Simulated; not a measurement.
# Collinear magnetic orders of hypothetical LiMnCl3, part 2 of 2

A self-consistent run ends on one state, which hangs on the start. Several orders of hypothetical LiMnCl3 are therefore started and their energies compared.

Plane-wave spin-polarised DFT; first run at LDA with U = 2.4 eV on Mn d; each input names its own settings.

So far, largest site moment (μB): step 4 (start 1: ferro +) 4.32.

**5. Order 2, typed as antiferro q=(1/2,1/2,1/2) +−**

Level of this step: LDA with U = 2.4 eV on Mn d; plane-wave spin-polarised DFT, collinear, default PAW files, self-consistent single point.

Wavevectors q are in fractions of the reciprocal vectors of the first cell as typed.

Now an order with opposed moments, at the same cutoff and smearing.

To compare like with like, the orbital state of the lowest run so far is carried over.

The cell is doubled to 10 atoms to hold this order.

input.yaml reads:

```yaml
crystal:
  lattice:
    - [9.72973574, 0.0, 0.0]
    - [4.86486787, 4.86486787, 0.0]
    - [4.86486787, 0.0, 4.86486787]
  atoms:
    - { symbol: Li, position: [0.0, 0.0, 0.0] }
    - { symbol: Li, position: [0.5, 0.0, 0.0] }
    - { symbol: Mn, position: [0.75, 0.5, 0.5], spin: 4.5 }
    - { symbol: Mn, position: [0.25, 0.5, 0.5], spin: -4.5 }
    - { symbol: Cl, position: [0.0, 0.0, 0.5] }
    - { symbol: Cl, position: [0.5, 0.0, 0.5] }
    - { symbol: Cl, position: [0.0, 0.5, 0.0] }
    - { symbol: Cl, position: [0.5, 0.5, 0.0] }
    - { symbol: Cl, position: [0.5, 0.5, 0.5] }
    - { symbol: Cl, position: [0.0, 0.5, 0.5] }
magnetization:
  spin_polarized: true
kpoints:
  mp_grid: { grid: [3, 6, 6] }
hamiltonian:
  xc: lda
  hubbard:
    occupation_matrices:
      a1_more:
        matrix:
          - [0.9882, 0.0, 0.0, 0.0, 0.0]
          - [0.0, 0.9963, 0.0, 0.0, 0.0]
          - [0.0, 0.0, 0.9963, 0.0, 0.0]
          - [0.0, 0.0, 0.0, 0.9882, 0.0]
          - [0.0, 0.0, 0.0, 0.0, 0.9963]
      a1_less:
        matrix:
          - [0.1179, 0.0, 0.0, 0.0, 0.0]
          - [0.0, 0.0424, 0.0, 0.0, 0.0]
          - [0.0, 0.0, 0.0424, 0.0, 0.0]
          - [0.0, 0.0, 0.0, 0.1179, 0.0]
          - [0.0, 0.0, 0.0, 0.0, 0.0424]
    sites:
      - { site: 2, l: d, u_eff: 2.4, starting_ns: [{ spin: up, occupation_matrix: a1_more }, { spin: down, occupation_matrix: a1_less }] }
      - { site: 3, l: d, u_eff: 2.4, starting_ns: [{ spin: up, occupation_matrix: a1_less }, { spin: down, occupation_matrix: a1_more }] }
scf:
  occupations: { method: fermi_dirac, width: 0.1 }
  lower_state_search: "off"
checkpoint:
  write: ground.run
  compress: false
  write_wavefunctions: false
  write_every: 100000
output:
  write_density: true
  write_potential: true
  elf: true
  volumetric_format: npy
```

Started as:

```console
dft run input.yaml --threads 2 --pin off --max-ram 5120MiB --backend cpu --events-out ev --progress --plain --runs-dir out
```

Numbers of over 12 decimals in the logs are rounded to 6 here.

Log:

```text
[...]
Crystal: 10 atoms, lattice volume = 230.273 Å³
Basis set: ecut = 420 eV, 4573 PW (Γ)
Bands: 54, of which v1, the nominal top of the filled ones, is band 39 counted from 1 (38 counted from 0)
Symmetry: 48 space group operations
[...]
k-points: 10 of 108
[...]
Starting moments: Σ|m| = 9 μB on 2 of 10 sites
Starting magnetic order: antiferromagnet; a translation exchanges its spin sublattices: spin-degenerate at every k-point
[...]
SCF iter   1: F=—  HF=-14389.674067 eV  |F-HF|=—  |Δ(HF+E_count)|=         —  Δρ=2.42e-1 (↑2.42e-1 ↓2.42e-1)  dr2=4.65e2  dr2_m=3.66e1  M=0.000 μB ∫|m|=1.330 μB  β_m=0.30  ethr=3.10e-3  ⟨swp⟩=6.6  Hψ=2307  notcnv=0  defer=17
[...]
SCF iter  12: F=-14359.231293 eV  HF=-14359.231293 eV  |F-HF|=7.70e-9  |Δ(HF+E_count)|=   4.34e-8  Δρ=1.72e-6 (↑1.72e-6 ↓1.72e-6)  dr2=1.89e-8  dr2_m=7.20e-10  M=0.000 μB ∫|m|=9.232 μB  ethr=1.28e-10  ⟨swp⟩=11.2  Hψ=2098  notcnv=0
SCF 1 converged in 12 iterations: F = -14359.231293 eV  dr2 = 1.89e-8
[...]
SCF converged after 12 iterations
Magnetization: 0.0000 μB (39.0000 up, 39.0000 down)
Absolute magnetization: 9.2369 μB (∫|ρ↑−ρ↓|, with the PAW one-centre terms)
[...]
Per-site moments (μB) at R_I (Å): [(-4.2370451677246414e-16, 1.418992), (4.237045167724641e-16, 1.418992), (4.223223, 1.003379), (-4.223223, 1.003379), (4.5266477327703934e-17, 1.003379), (-4.5266477327703916e-17, 1.003379), (5.696627493792198e-17, 1.003379), (-5.696627493792196e-17, 1.003379), (1.5260716328632962e-16, 1.003379), (-1.8649474171360495e-17, 1.003379)]
Free energy (F): -14359.231293 eV
[...]
Internal energy: -14359.231293 eV  (E = F + TS)
E sigma→0 (E₀):  -14359.231293 eV
Entropy (-TS):   -0.000000 eV (-0.000 meV/atom)
Fermi energy:    4.612711 eV
[...]
--- Specified on-site occupations, and those of the state reported ---
  electrons in the specified blocks: 10.6566 specified, 10.7355 found
  site 2 (l=d) ↓: largest change of an orbital's occupation 0.0252; electrons 0.3630 specified, 0.4164 found; spectral distance 0.0357
  site 3 (l=d) ↑: largest change of an orbital's occupation 0.0252; electrons 0.3630 specified, 0.4164 found; spectral distance 0.0357
[...]
--- Band table (eV; the first three rows and the last of 20) ---
  k-point 0 ↑: bands = [... 35 lower, 2.2430, 2.2430, 2.6730, 2.6730, 6.0121, 6.4568, 6.4568, 6.4568, ... 11 higher]
  k-point 1 ↑: bands = [... 35 lower, 2.0472, 2.2397, 2.6718, 2.7202, 6.3216, 6.4609, 6.5011, 6.5011, ... 11 higher]
  k-point 2 ↑: bands = [... 35 lower, 1.8640, 2.2333, 2.3541, 2.6692, 6.4715, 6.6103, 6.6356, 6.6356, ... 11 higher]
  k-point 9 ↓: bands = [... 35 lower, 1.8048, 1.9269, 2.7241, 2.8804, 6.4542, 6.5648, 6.6007, 6.9244, ... 11 higher]
Occupation matrices written to <dir>
```

Wall time 6.3 s (2 threads of Arm Neoverse V2, shared host); peak memory 0.65 GiB.

Site moment by atom:

```tsv
atom	site moment (μB)
Li1	0.00
Li2	0.00
Mn3	4.22
Mn4	-4.22
Cl5	0.00
Cl6	0.00
Cl7	0.00
Cl8	0.00
Cl9	0.00
Cl10	0.00
```

The run ends antiferromagnetic, with moments up to 4.22 μB, 21.8 meV an atom below the first run in free energy.

**6. Run 3 (antiferro q=(0,0,1/2) +−)**

The density is converged from the given moments; the state reached depends on that start.

To compare like with like, the orbital state of the lowest run so far is carried over.

This order needs a doubled cell of 10 atoms.

This run holds the same structure in another cell (a 9.730 → 4.865 Å, b 6.880 → 4.865 Å, c 6.880 → 9.730 Å, α 60.0 → 90.0°, β 45.0 → 90.0°, γ 45.0 → 90.0°).

input.yaml reads:

```yaml
crystal:
  lattice:
    - [4.86486787, 0.0, 0.0]
    - [0.0, 4.86486787, 0.0]
    - [0.0, 0.0, 9.72973574]
  atoms:
    - { symbol: Li, position: [0.0, 0.0, 0.0] }
    - { symbol: Li, position: [0.0, 0.0, 0.5] }
    - { symbol: Mn, position: [0.5, 0.5, 0.25], spin: 4.5 }
    - { symbol: Mn, position: [0.5, 0.5, 0.75], spin: -4.5 }
    - { symbol: Cl, position: [0.5, 0.0, 0.25] }
    - { symbol: Cl, position: [0.5, 0.0, 0.75] }
    - { symbol: Cl, position: [0.5, 0.5, 0.0] }
    - { symbol: Cl, position: [0.5, 0.5, 0.5] }
    - { symbol: Cl, position: [0.0, 0.5, 0.25] }
    - { symbol: Cl, position: [0.0, 0.5, 0.75] }
magnetization:
  spin_polarized: true
kpoints:
  mp_grid: { grid: [6, 6, 3] }
hamiltonian:
  xc: lda
  hubbard:
    occupation_matrices:
      a1_more:
        matrix:
          - [0.9827, 0.0, 0.0, 0.0, 0.0]
          - [0.0, 0.9953, 0.0, 0.0, 0.0]
          - [0.0, 0.0, 0.9953, 0.0, 0.0]
          - [0.0, 0.0, 0.0, 0.9827, 0.0]
          - [0.0, 0.0, 0.0, 0.0, 0.9953]
      a1_less:
        matrix:
          - [0.1431, 0.0, 0.0, 0.0, 0.0]
          - [0.0, 0.0434, 0.0, 0.0, 0.0]
          - [0.0, 0.0, 0.0434, 0.0, 0.0]
          - [0.0, 0.0, 0.0, 0.1431, 0.0]
          - [0.0, 0.0, 0.0, 0.0, 0.0434]
    sites:
      - { site: 2, l: d, u_eff: 2.4, starting_ns: [{ spin: up, occupation_matrix: a1_more }, { spin: down, occupation_matrix: a1_less }] }
      - { site: 3, l: d, u_eff: 2.4, starting_ns: [{ spin: up, occupation_matrix: a1_less }, { spin: down, occupation_matrix: a1_more }] }
scf:
  occupations: { method: fermi_dirac, width: 0.1 }
  lower_state_search: "off"
checkpoint:
  write: ground.run
  compress: false
  write_wavefunctions: false
  write_every: 100000
```

Log:

```text
[...]
Crystal: 10 atoms, lattice volume = 230.273 Å³
Basis set: ecut = 420 eV, 4541 PW (Γ)
Bands: 54, of which v1, the nominal top of the filled ones, is band 39 counted from 1 (38 counted from 0)
Symmetry: 16 space group operations
[...]
k-points: 20 of 108
[...]
Starting moments: Σ|m| = 9 μB on 2 of 10 sites
[...]
Free energy (F): -14359.102746 eV
[...]
Internal energy: -14359.102696 eV  (E = F + TS)
E sigma→0 (E₀):  -14359.102721 eV
Entropy (-TS):   -0.000050 eV (-0.005 meV/atom)
Fermi energy:    5.043350 eV
[...]
--- Specified on-site occupations, and those of the state reported ---
  electrons in the specified blocks: 10.7354 specified, 10.6863 found
[...]
Occupation matrices written to <dir>
[key lines of the parts left out:]
SCF converged after 13 iterations
Magnetization: 0.0000 μB (39.0000 up, 39.0000 down)
```

Wall time 12 s (2 threads); peak memory 0.77 GiB; 22 s of CPU time.

Site moment by atom:

```tsv
atom	site moment (μB)
Li1	0.00
Li2	0.00
Mn3	4.28
Mn4	-4.28
Cl5	0.07
Cl6	-0.07
Cl7	0.00
Cl8	0.00
Cl9	0.07
Cl10	-0.07
```

The run ends antiferromagnetic, with moments up to 4.28 μB, 8.92 meV an atom below the first run in free energy.

**7. Order 4, typed as antiferro q=(0,1/2,1/2) +−**

The density is converged from the given moments; the state reached depends on that start.

The shells start from the occupation matrices of the lowest run so far, in the hope that the orders share one orbital state.

The cell is doubled to 10 atoms to hold this order.

This run holds the same structure in another cell (b 4.865 → 9.730 Å, c 9.730 → 6.880 Å, α 90.0 → 45.0°).

input.yaml, the sections that differ from step 6:

```yaml
crystal:
  lattice:
    - [4.86486787, 0.0, 0.0]
    - [0.0, 9.72973574, 0.0]
    - [0.0, 4.86486787, 4.86486787]
  atoms:
    - { symbol: Li, position: [0.0, 0.0, 0.0] }
    - { symbol: Li, position: [0.0, 0.5, 0.0] }
    - { symbol: Mn, position: [0.5, 0.0, 0.5], spin: 4.5 }
    - { symbol: Mn, position: [0.5, 0.5, 0.5], spin: -4.5 }
    - { symbol: Cl, position: [0.5, 0.75, 0.5] }
    - { symbol: Cl, position: [0.5, 0.25, 0.5] }
    - { symbol: Cl, position: [0.5, 0.25, 0.0] }
    - { symbol: Cl, position: [0.5, 0.75, 0.0] }
    - { symbol: Cl, position: [0.0, 0.0, 0.5] }
    - { symbol: Cl, position: [0.0, 0.5, 0.5] }
kpoints:
  mp_grid: { grid: [6, 3, 6] }
# magnetization, hamiltonian, scf, checkpoint: as in step 6
```

Log:

```text
[...]
Crystal: 10 atoms, lattice volume = 230.273 Å³
Basis set: ecut = 420 eV, 4517 PW (Γ)
Bands: 54, of which v1, the nominal top of the filled ones, is band 39 counted from 1 (38 counted from 0)
Symmetry: 16 space group operations
[...]
k-points: 24 of 108
[...]
Starting moments: Σ|m| = 9 μB on 2 of 10 sites
[...]
Free energy (F): -14359.175127 eV
[...]
Internal energy: -14359.175124 eV  (E = F + TS)
E sigma→0 (E₀):  -14359.175125 eV
Entropy (-TS):   -0.000002 eV (-0.000 meV/atom)
Fermi energy:    4.824282 eV
[...]
--- Specified on-site occupations, and those of the state reported ---
  electrons in the specified blocks: 10.7354 specified, 10.7130 found
[...]
Occupation matrices written to <dir>
[key lines of the parts left out:]
SCF converged after 12 iterations
Magnetization: 0.0000 μB (39.0000 up, 39.0000 down)
```

Run time: 13 s. Hardware: 2 threads; peak memory 0.84 GiB; 24 s of CPU time.

The run ends antiferromagnetic, with moments up to 4.25 μB, 16.2 meV an atom below the first run in free energy.

**8. Order 5, typed as ferro +**

An open shell under U can end in several orbital states, so this order is run again from the occupation matrices of the lowest run so far.

input.yaml reads:

```yaml
crystal:
  lattice:
    - [4.86486787, 0.0, 0.0]
    - [0.0, 4.86486787, 0.0]
    - [0.0, 0.0, 4.86486787]
  atoms:
    - { symbol: Li, position: [0.0, 0.0, 0.0] }
    - { symbol: Mn, position: [0.5, 0.5, 0.5], spin: 4.5 }
    - { symbol: Cl, position: [0.5, 0.0, 0.5] }
    - { symbol: Cl, position: [0.5, 0.5, 0.0] }
    - { symbol: Cl, position: [0.0, 0.5, 0.5] }
magnetization:
  spin_polarized: true
kpoints:
  mp_grid: { grid: [6, 6, 6] }
hamiltonian:
  xc: lda
  hubbard:
    occupation_matrices:
      a1_more:
        matrix:
          - [0.9827, 0.0, 0.0, 0.0, 0.0]
          - [0.0, 0.9953, 0.0, 0.0, 0.0]
          - [0.0, 0.0, 0.9953, 0.0, 0.0]
          - [0.0, 0.0, 0.0, 0.9827, 0.0]
          - [0.0, 0.0, 0.0, 0.0, 0.9953]
      a1_less:
        matrix:
          - [0.1431, 0.0, 0.0, 0.0, 0.0]
          - [0.0, 0.0434, 0.0, 0.0, 0.0]
          - [0.0, 0.0, 0.0434, 0.0, 0.0]
          - [0.0, 0.0, 0.0, 0.1431, 0.0]
          - [0.0, 0.0, 0.0, 0.0, 0.0434]
    sites:
      - { site: 1, l: d, u_eff: 2.4, starting_ns: [{ spin: up, occupation_matrix: a1_more }, { spin: down, occupation_matrix: a1_less }] }
scf:
  occupations: { method: fermi_dirac, width: 0.1 }
  lower_state_search: "off"
checkpoint:
  write: ground.run
  compress: false
  write_wavefunctions: false
  write_every: 100000
```

Log:

```text
[...]
Crystal: 5 atoms, lattice volume = 115.137 Å³
Basis set: ecut = 420 eV, 2301 PW (Γ)
Bands: 27, of which v1, the nominal top of the filled ones, is band 20 counted from 1 (19 counted from 0)
Symmetry: 48 space group operations
[...]
k-points: 20 of 216
[...]
Starting moments: Σ|m| = 4.5 μB on 1 of 5 sites
[...]
Free energy (F): -7179.506774 eV
[...]
Internal energy: -7179.506714 eV  (E = F + TS)
E sigma→0 (E₀):  -7179.506744 eV
Entropy (-TS):   -0.000060 eV (-0.012 meV/atom)
Fermi energy:    5.035375 eV
[...]
--- Specified on-site occupations, and those of the state reported ---
  electrons in the specified blocks: 5.3677 specified, 5.3281 found
[...]
Occupation matrices written to <dir>
[key lines of the parts left out:]
SCF converged after 12 iterations
Magnetization: 4.9999 μB (22.0000 up, 17.0000 down)
```

Elapsed: 5.1 s, on 2 threads; peak memory 0.43 GiB; 9.8 s of CPU time.

The run ends ferromagnetic, with moments up to 4.32 μB.

It ends on the same state as the earlier run of this order.

**9. Energies of the orders**

Lowest of the starts tried; no proof of the ground state. Ranking, by row:

```tsv
typed order	final state	order kept	energy over the lowest (meV an atom)	energy (meV a magnetic atom)	largest moment (μB)	net moment (μB a cell)	atoms
antiferro q=(1/2,1/2,1/2) +-	antiferromagnetic	yes	0	0	4.223	0	10
antiferro q=(0,1/2,1/2) +-	antiferromagnetic	yes	5.617	28.08	4.249	0	10
antiferro q=(0,0,1/2) +-	antiferromagnetic	yes	12.86	64.27	4.28	0	10
ferro +	ferromagnetic	yes	21.77	108.9	4.317	5	5
```

**10. Do the couplings give these energies?**

Couplings from a run on the lowest state (constrained moments), for some of the shells:

```tsv
pair	distance (Å)	mean J (meV)	range within the shell (meV)
Mn–Mn	4.86	-7.61	0
Mn–Mn	6.88	-0.243	0
Mn–Mn	8.43	-0.0112	0
Mn–Mn	9.73	0.101	0
```

With E = −Σ J e·e over ordered pairs, summed pair by pair out to 10.88 Å, the orders cost (meV a magnetic atom):

```tsv
typed order	self-consistent	from the couplings
antiferro q=(1/2,1/2,1/2) +-	0.0	0.0
antiferro q=(0,1/2,1/2) +-	28.1	26.8
antiferro q=(0,0,1/2) +-	64.3	57.1
ferro +	108.9	91.6
```

**11. Outcome**

```json
{
  "lowest state found": "antiferromagnetic (typed antiferro q=(1/2,1/2,1/2) +−)",
  "largest site moment in that state": "4.22 μB",
  "net moment a cell in that state": "0 μB",
  "next state": "antiferromagnetic, 28.1 meV a magnetic atom higher"
}
```

In words: Of the runs that finished, the antiferromagnetic state from the start «antiferro q=(1/2,1/2,1/2) +−» lies lowest, with moments up to 4.22 μB, 28 meV a magnetic atom below the next, another antiferromagnetic state. The moments on Mn change by no more than 3 % between the orders, so they keep their size. The couplings rank the orders as the self-consistent runs do; the largest miss is 17.2 meV, on an order at 109 meV. Over both relaxations the volume changed by +124.1 %. The shortest Mn–Mn distance went from 3.72 to 4.86 Å.

To bear in mind: Only the starts of this study were tried; further patterns, canted and longer-period orders are not in the ranking. The program's own search for lower states was off in the run that this rests on. The compound is invented; its stability against other structures was not tested.

[Logs and program files are shortened in this print: banners, set-up blocks, solver, clock and traceback lines can be left out without a mark of their own.]

[Logs are printed without paths, hosts, clocks, repeated set-up lines and the standing remarks that a program may print on its own settings, such as how far it seeks lower states.]

[Hosts, paths, dates, database ids (printed as entryN), source tags and the programs' standing remarks are cut or masked in the printed files.]

[Where a cell is said to come from a database of computed structures, the database is the Materials Project.]
